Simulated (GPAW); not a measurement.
# CdS (Hawleyite): what the settings do to the optical spectrum

Settings are changed, step by step, from a base run on CdS (Hawleyite).

Calculated with GPAW 26.7.0; DFT, LDA, plane-wave PAW (GPAW data sets), scalar-relativistic, RPA, optical limit.

Most raw output is cut from this account.

## Step 1: The structure

It takes space group F-43m (No. 216, cubic). Conventional cell: a = 5.833 Å, b = 5.833 Å, c = 5.833 Å, α = 90.00°, β = 90.00°, γ = 90.00°. Nearest to Cd lie 4 S at 2.53 Å. S has 4 Cd at 2.53 Å nearest. Farther neighbours and most contacts between anions are not listed.

Coordinates:

```
Cd S
1.0
     0.00000    2.91650    2.91650
     2.91650    0.00000    2.91650
     2.91650    2.91650    0.00000
Cd S
1 1
Cartesian
  0.0000 0.0000 0.0000
  4.3748 4.3748 4.3748
```

## Step 2: Bands for the response

The response needs many more empty bands than the density does.

This step: DFT, LDA, plane-wave PAW (GPAW data sets), scalar-relativistic, bands at fixed density (GPAW 26.7.0).

Contents of nscf.py:

```python
from ase.dft.bandgap import bandgap
from gpaw import GPAW, FermiDirac

calc = GPAW('gs.gpw').fixed_density(kpts={'size': (10, 10, 10), 'gamma': True}, nbands=53, convergence={'bands': 47},
                                    occupations=FermiDirac(0.001), txt='nscf.txt')
print('gap (eV)', bandgap(calc, output=None)[0])
print('direct gap (eV)', bandgap(calc, direct=True, output=None)[0])
print('top band over the Fermi level (eV)', min(calc.get_eigenvalues(kpt=k)[46] for k in range(len(calc.get_ibz_k_points()))) - calc.get_fermi_level())
calc.write('full.gpw', mode='all')
```

Started as:

```
$ OMP_NUM_THREADS=1 python nscf.py
```

It took 2.8 min on 1 thread of Arm Neoverse N1, shared host; peak memory 0.21 GiB.

Read-outs, printed or worked out from the files:

| Item | Value |
| --- | --- |
| gap on the k-mesh | 0.8469 eV |
| direct gap on the mesh | 0.8469 eV |

## Step 3: Dielectric function, RPA

Transitions between filled and empty bands, summed over the zone, give the optical response, so mesh, band count and broadening shape it.

The induced potential is part of this response.

This step: DFT, LDA, plane-wave PAW (GPAW data sets), scalar-relativistic, RPA, optical limit (GPAW 26.7.0).

Contents of df.py:

```python
from gpaw.response.df import DielectricFunction

df = DielectricFunction('full.gpw', frequencies={'type': 'nonlinear', 'domega0': 0.03, 'omega2': 8},
                        ecut=50,
                        eta=0.15,
                        nbands=47,
                        txt='df.txt')
for direction in ['x']:
    df.get_dielectric_function(xc='RPA', direction=direction, filename=f'df_{direction}.csv')
```

Started as:

```
$ OMP_NUM_THREADS=1 python df.py
```

Wall time 24 s (1 thread); peak memory 0.28 GiB.

Numbers from this step:

```
electronic dielectric constant ε∞, mean over x, y and z (by symmetry where fewer were run) : 6.930
```

The Im ε, E ∥ x has structure finer than the step of the table below, so its rows give means over 0.25 eV, whole bins alone (the curve runs from 0 to 14.0 eV). Peaks (eV: height): 0.845: 2.25, 1.626: 2.88, 3.636: 5.52, 4.068: 5.59, 5.816: 7.01, 7.496: 5.73.

Sum at mesh points, not converged in k; values under the direct gap are tails of Lorentzian lines. Im ε, E ∥ x against photon energy; means over each step:

| photon energy (eV) | Im ε, E ∥ x |
| --- | --- |
| 0.25 | 0.126 |
| 0.50 | 0.416 |
| 0.75 | 1.58 |
| 1.00 | 1.37 |
| 1.25 | 0.820 |
| 1.50 | 1.97 |
| 1.75 | 2.13 |
| 2.00 | 1.76 |
| 2.25 | 1.96 |
| 2.50 | 2.29 |
| 2.75 | 2.73 |
| 3.00 | 3.27 |
| 3.25 | 3.26 |
| 3.50 | 4.33 |
| 3.75 | 4.89 |
| 4.00 | 5.17 |
| 4.25 | 4.79 |
| 4.50 | 3.91 |
| 4.75 | 4.37 |
| 5.00 | 5.12 |
| 5.25 | 5.07 |
| 5.50 | 6.28 |
| 5.75 | 6.80 |
| 6.00 | 6.43 |
| 6.25 | 5.43 |
| 6.50 | 4.69 |
| 6.75 | 4.45 |
| 7.00 | 4.86 |
| 7.25 | 5.04 |
| 7.50 | 5.58 |
| 7.75 | 4.98 |
| 8.00 | 4.67 |
| 8.25 | 4.59 |
| 8.50 | 3.75 |
| 8.75 | 2.90 |
| 9.00 | 2.56 |
| 9.25 | 2.29 |
| 9.50 | 1.98 |
| 9.75 | 1.73 |
| 10.00 | 1.65 |
| 10.25 | 1.58 |
| 10.50 | 1.50 |
| 10.75 | 1.49 |
| 11.00 | 1.40 |
| 11.25 | 1.46 |
| 11.50 | 1.45 |
| 11.75 | 1.35 |
| 12.00 | 1.17 |
| 12.25 | 1.13 |
| 12.50 | 1.15 |
| 12.75 | 1.08 |
| 13.00 | 0.944 |
| 13.25 | 0.834 |
| 13.50 | 0.808 |
| 13.75 | 0.922 |

## Step 4: Scissors of 0.4 eV

The gap is opened by hand; the transitions move up and the static response falls.

Changes to df.py since step 3:

```diff
@@ -6,2 +6,3 @@
                         nbands=47,
+                        eshift=0.4,
                         txt='df.txt')
```

Started as:

```
$ OMP_NUM_THREADS=1 python df.py
```

Elapsed: 24 s, on 1 thread; peak memory 0.28 GiB.

This step gave:

* electronic dielectric constant ε∞, mean over x, y and z (by symmetry where fewer were run): 6.263

The Im ε has structure finer than the step of the table below, so its rows give means over 0.5 eV, whole bins alone (the curve runs from 0 to 14.0 eV). Peaks (eV: height): base run 0.85: 2.25, 1.63: 2.88, 3.64: 5.52, 4.07: 5.59, 5.82: 7.01, 7.50: 5.73; scissors of 0.4 eV 1.25: 2.27, 2.02: 2.90, 4.07: 5.53, 4.47: 5.60, 6.23: 7.03, 7.85: 5.73.

The runs together. Table of Im ε by photon energy; means over each step:

| photon energy (eV) | base run | scissors of 0.4 eV |
| --- | --- | --- |
| 0.5 | 0.531 | 0.122 |
| 1.0 | 1.38 | 0.934 |
| 1.5 | 1.83 | 1.18 |
| 2.0 | 1.80 | 2.03 |
| 2.5 | 2.29 | 1.86 |
| 3.0 | 3.21 | 2.47 |
| 3.5 | 4.27 | 3.28 |
| 4.0 | 4.92 | 4.55 |
| 4.5 | 4.15 | 4.98 |
| 5.0 | 4.94 | 4.14 |
| 5.5 | 6.12 | 5.07 |
| 6.0 | 6.36 | 6.48 |
| 6.5 | 4.73 | 6.04 |
| 7.0 | 4.80 | 4.60 |
| 7.5 | 5.36 | 4.93 |
| 8.0 | 4.72 | 5.32 |
| 8.5 | 3.76 | 4.67 |
| 9.0 | 2.55 | 3.42 |
| 9.5 | 1.99 | 2.47 |
| 10.0 | 1.65 | 1.89 |
| 10.5 | 1.52 | 1.63 |
| 11.0 | 1.43 | 1.51 |
| 11.5 | 1.44 | 1.43 |
| 12.0 | 1.19 | 1.42 |
| 12.5 | 1.14 | 1.16 |
| 13.0 | 0.952 | 1.13 |
| 13.5 | 0.834 | 0.906 |

ε∞ goes from 6.93 to 6.26, at about the same cost with the bands' step included (this step alone took 24 s, against 24 s).

## Step 5: Scissors of 0.8 eV

Changes to df.py since step 4:

```diff
@@ -6,3 +6,3 @@
                         nbands=47,
-                        eshift=0.4,
+                        eshift=0.8,
                         txt='df.txt')
```

Started as:

```
$ OMP_NUM_THREADS=1 python df.py
```

Run time: 24 s. Hardware: 1 thread; peak memory 0.28 GiB.

Read-outs, printed or worked out from the files:

- electronic dielectric constant ε∞, mean over x, y and z (by symmetry where fewer were run): 5.789
- main peak of Im epsilon, first axis: 6.624 eV

The Im ε has structure finer than the step of the table below, so its rows give means over 0.5 eV, whole bins alone (the curve runs from 0 to 14.0 eV). Peaks (eV: height): base run 0.85: 2.25, 1.63: 2.88, 3.64: 5.52, 4.07: 5.59, 5.82: 7.01, 7.50: 5.73; scissors of 0.8 eV 1.66: 2.26, 2.43: 2.88, 4.47: 5.54, 4.84: 5.60, 6.60: 7.01, 8.27: 5.77.

The runs together. Table of Im ε by photon energy; means over each step:

| photon energy (eV) | base run | scissors of 0.8 eV |
| --- | --- | --- |
| 0.5 | 0.531 | 0.0578 |
| 1.0 | 1.38 | 0.191 |
| 1.5 | 1.83 | 1.29 |
| 2.0 | 1.80 | 1.03 |
| 2.5 | 2.29 | 2.14 |
| 3.0 | 3.21 | 1.92 |
| 3.5 | 4.27 | 2.71 |
| 4.0 | 4.92 | 3.33 |
| 4.5 | 4.15 | 4.80 |
| 5.0 | 4.94 | 4.94 |
| 5.5 | 6.12 | 4.26 |
| 6.0 | 6.36 | 5.25 |
| 6.5 | 4.73 | 6.69 |
| 7.0 | 4.80 | 5.67 |
| 7.5 | 5.36 | 4.58 |
| 8.0 | 4.72 | 5.09 |
| 8.5 | 3.76 | 5.18 |
| 9.0 | 2.55 | 4.58 |
| 9.5 | 1.99 | 3.13 |
| 10.0 | 1.65 | 2.38 |
| 10.5 | 1.52 | 1.81 |
| 11.0 | 1.43 | 1.62 |
| 11.5 | 1.44 | 1.49 |
| 12.0 | 1.19 | 1.45 |
| 12.5 | 1.14 | 1.38 |
| 13.0 | 0.952 | 1.16 |
| 13.5 | 0.834 | 1.10 |

ε∞ goes from 6.93 to 5.79, at about the same cost with the bands' step included (this step alone took 24 s, against 24 s).

## Step 6: Scissors of 1.2 eV

A scissors shift moves all empty bands up rigidly, as a cheap stand-in for the quasiparticle correction.

Changes to df.py since step 5:

```diff
@@ -6,3 +6,3 @@
                         nbands=47,
-                        eshift=0.8,
+                        eshift=1.2,
                         txt='df.txt')
```

Started as:

```
$ OMP_NUM_THREADS=1 python df.py
```

Elapsed: 24 s, on 1 thread; peak memory 0.28 GiB.

Read-outs, printed or worked out from the files:

```
electronic dielectric constant ε∞, mean over x, y and z (by symmetry where fewer were run) : 5.421
main peak of Im epsilon, first axis                                                        : 7.029 eV
```

The Im ε has structure finer than the step of the table below, so its rows give means over 0.5 eV, whole bins alone (the curve runs from 0 to 14.0 eV). Peaks (eV: height): base run 0.85: 2.25, 1.63: 2.88, 3.64: 5.52, 4.07: 5.59, 5.82: 7.01, 7.50: 5.73; scissors of 1.2 eV 2.06: 2.27, 2.82: 2.92, 4.84: 5.54, 5.27: 5.62, 7.04: 7.02, 8.70: 5.75.

The runs together. Im ε against photon energy; means over each step:

| photon energy (eV) | base run | scissors of 1.2 eV |
| --- | --- | --- |
| 0.5 | 0.531 | 0.0351 |
| 1.0 | 1.38 | 0.0897 |
| 1.5 | 1.83 | 0.270 |
| 2.0 | 1.80 | 1.48 |
| 2.5 | 2.29 | 1.16 |
| 3.0 | 3.21 | 2.12 |
| 3.5 | 4.27 | 2.02 |
| 4.0 | 4.92 | 2.90 |
| 4.5 | 4.15 | 3.56 |
| 5.0 | 4.94 | 5.01 |
| 5.5 | 6.12 | 4.65 |
| 6.0 | 6.36 | 4.55 |
| 6.5 | 4.73 | 5.49 |
| 7.0 | 4.80 | 6.70 |
| 7.5 | 5.36 | 5.34 |
| 8.0 | 4.72 | 4.62 |
| 8.5 | 3.76 | 5.26 |
| 9.0 | 2.55 | 4.99 |
| 9.5 | 1.99 | 4.42 |
| 10.0 | 1.65 | 2.90 |
| 10.5 | 1.52 | 2.27 |
| 11.0 | 1.43 | 1.76 |
| 11.5 | 1.44 | 1.59 |
| 12.0 | 1.19 | 1.48 |
| 12.5 | 1.14 | 1.47 |
| 13.0 | 0.952 | 1.33 |
| 13.5 | 0.834 | 1.16 |

ε∞ goes from 6.93 to 5.42, at about the same cost with the bands' step included (this step alone took 24 s, against 24 s).

## Step 7: Scissors of 1.6 eV

Changes to df.py since step 6:

```diff
@@ -6,3 +6,3 @@
                         nbands=47,
-                        eshift=1.2,
+                        eshift=1.6,
                         txt='df.txt')
```

Started as:

```
$ OMP_NUM_THREADS=1 python df.py
```

Wall time 23 s (1 thread); peak memory 0.28 GiB.

This step gave:

```
electronic dielectric constant ε∞, mean over x, y and z (by symmetry where fewer were run) : 5.120
main peak of Im epsilon, first axis                                                        : 7.430 eV
```

The Im ε has structure finer than the step of the table below, so its rows give means over 0.5 eV, whole bins alone (the curve runs from 0 to 14.0 eV). Peaks (eV: height): base run 0.85: 2.25, 1.63: 2.88, 3.64: 5.52, 4.07: 5.59, 5.82: 7.01, 7.50: 5.73; scissors of 1.6 eV 2.43: 2.25, 3.22: 2.92, 5.27: 5.55, 5.66: 5.62, 7.44: 7.03, 9.09: 5.78.

The runs together. Im ε against photon energy; means over each step:

| photon energy (eV) | base run | scissors of 1.6 eV |
| --- | --- | --- |
| 0.5 | 0.531 | 0.0241 |
| 1.0 | 1.38 | 0.0557 |
| 1.5 | 1.83 | 0.116 |
| 2.0 | 1.80 | 0.393 |
| 2.5 | 2.29 | 1.52 |
| 3.0 | 3.21 | 1.54 |
| 3.5 | 4.27 | 1.93 |
| 4.0 | 4.92 | 2.20 |
| 4.5 | 4.15 | 3.08 |
| 5.0 | 4.94 | 3.92 |
| 5.5 | 6.12 | 5.04 |
| 6.0 | 6.36 | 4.32 |
| 6.5 | 4.73 | 4.82 |
| 7.0 | 4.80 | 5.80 |
| 7.5 | 5.36 | 6.61 |
| 8.0 | 4.72 | 5.02 |
| 8.5 | 3.76 | 4.71 |
| 9.0 | 2.55 | 5.37 |
| 9.5 | 1.99 | 4.86 |
| 10.0 | 1.65 | 4.16 |
| 10.5 | 1.52 | 2.74 |
| 11.0 | 1.43 | 2.15 |
| 11.5 | 1.44 | 1.72 |
| 12.0 | 1.19 | 1.56 |
| 12.5 | 1.14 | 1.47 |
| 13.0 | 0.952 | 1.48 |
| 13.5 | 0.834 | 1.27 |

ε∞ goes from 6.93 to 5.12, at about the same cost with the bands' step included (this step alone took 23 s, against 24 s).

## Step 8: Scissors of 2 eV

Changes to df.py since step 7:

```diff
@@ -6,3 +6,3 @@
                         nbands=47,
-                        eshift=1.6,
+                        eshift=2.0,
                         txt='df.txt')
```

Started as:

```
$ OMP_NUM_THREADS=1 python df.py
```

It took 23 s on 1 thread; peak memory 0.28 GiB.

Read-outs, printed or worked out from the files:

```
electronic dielectric constant ε∞, mean over x, y and z (by symmetry where fewer were run) : 4.868
main peak of Im epsilon, first axis                                                        : 7.830 eV
```

The Im ε has structure finer than the step of the table below, so its rows give means over 0.5 eV, whole bins alone (the curve runs from 0 to 14.0 eV). Peaks (eV: height): base run 0.85: 2.25, 1.63: 2.88, 3.64: 5.52, 4.07: 5.59, 5.82: 7.01, 7.50: 5.73; scissors of 2 eV 2.86: 2.28, 3.64: 2.87, 5.66: 5.56, 6.07: 5.62, 7.85: 7.02, 9.48: 5.79.

The runs together. Table of Im ε by photon energy; means over each step:

| photon energy (eV) | base run | scissors of 2 eV |
| --- | --- | --- |
| 0.5 | 0.531 | 0.0177 |
| 1.0 | 1.38 | 0.0390 |
| 1.5 | 1.83 | 0.0716 |
| 2.0 | 1.80 | 0.144 |
| 2.5 | 2.29 | 0.616 |
| 3.0 | 3.21 | 1.43 |
| 3.5 | 4.27 | 1.86 |
| 4.0 | 4.92 | 1.84 |
| 4.5 | 4.15 | 2.32 |
| 5.0 | 4.94 | 3.24 |
| 5.5 | 6.12 | 4.30 |
| 6.0 | 6.36 | 4.97 |
| 6.5 | 4.73 | 4.20 |
| 7.0 | 4.80 | 4.98 |
| 7.5 | 5.36 | 6.18 |
| 8.0 | 4.72 | 6.40 |
| 8.5 | 3.76 | 4.77 |
| 9.0 | 2.55 | 4.83 |
| 9.5 | 1.99 | 5.41 |
| 10.0 | 1.65 | 4.80 |
| 10.5 | 1.52 | 3.84 |
| 11.0 | 1.43 | 2.62 |
| 11.5 | 1.44 | 2.04 |
| 12.0 | 1.19 | 1.69 |
| 12.5 | 1.14 | 1.55 |
| 13.0 | 0.952 | 1.46 |
| 13.5 | 0.834 | 1.47 |

ε∞ goes from 6.93 to 4.87, at about the same cost with the bands' step included (this step alone took 23 s, against 24 s).

## Step 9: Cost and result

Times include the step that made the bands; memory is that of the last step alone.

Times are for 1 thread of Arm Neoverse N1, shared host. The series side by side:

| no. | run | electronic dielectric constant ε∞, mean over x, y and z (by symmetry where fewer were run) | time | memory (GiB) |
| --- | --- | --- | --- | --- |
| 1 | dielectric function, RPA | 6.930 | 3.2 min | 0.28 |
| 2 | scissors of 0.4 eV | 6.263 | 3.2 min | 0.28 |
| 3 | scissors of 0.8 eV | 5.789 | 3.2 min | 0.28 |
| 4 | scissors of 1.2 eV | 5.421 | 3.2 min | 0.28 |
| 5 | scissors of 1.6 eV | 5.120 | 3.2 min | 0.28 |
| 6 | scissors of 2 eV | 4.868 | 3.1 min | 0.28 |

## Step 10: Outcome

| Quantity | Value |
| --- | --- |
| electronic dielectric constant ε∞, mean over x, y and z (by symmetry where fewer were run) (RPA) | 6.93 |

**Reading.** ε∞ moves most in “scissors of 2 eV” (-30 %), “scissors of 1.6 eV” (-26 %) and “scissors of 1.2 eV” (-22 %). On the mesh the gap is 0.85 eV and the least direct gap 0.85 eV. Across the runs of step 9 the electronic dielectric constant ε∞, mean over x, y and z (by symmetry where fewer were run) runs from 4.87 (scissors of 2 eV) to 6.93 (dielectric function, RPA). Excitons and phonon-assisted transitions are missing; LDA gaps are as a rule too small, which pulls the onset down and ε∞ up. In this version of GPAW the matrix elements of the optical limit are incomplete, which can lower ε − 1 by up to a tenth where first-row anions or d states rule, and shift it by more in d metals. In the base run the sum runs over mesh points 0.19 Å⁻¹ apart with no interpolation, so peaks are partly noise of the mesh; over so small a direct gap single mesh points weigh heavily, so ε∞, n and their changes from run to run can be far off.

[Machine, clock and banner lines and Python warnings are left out of the logs.]

[Logs are printed without paths, hosts, clocks, repeated set-up lines and the standing remarks that a program may print on its own settings, such as how far it seeks lower states.]

[Hosts, paths, dates, database ids (printed as entryN), source tags and the programs' standing remarks are cut or masked in the printed files.]
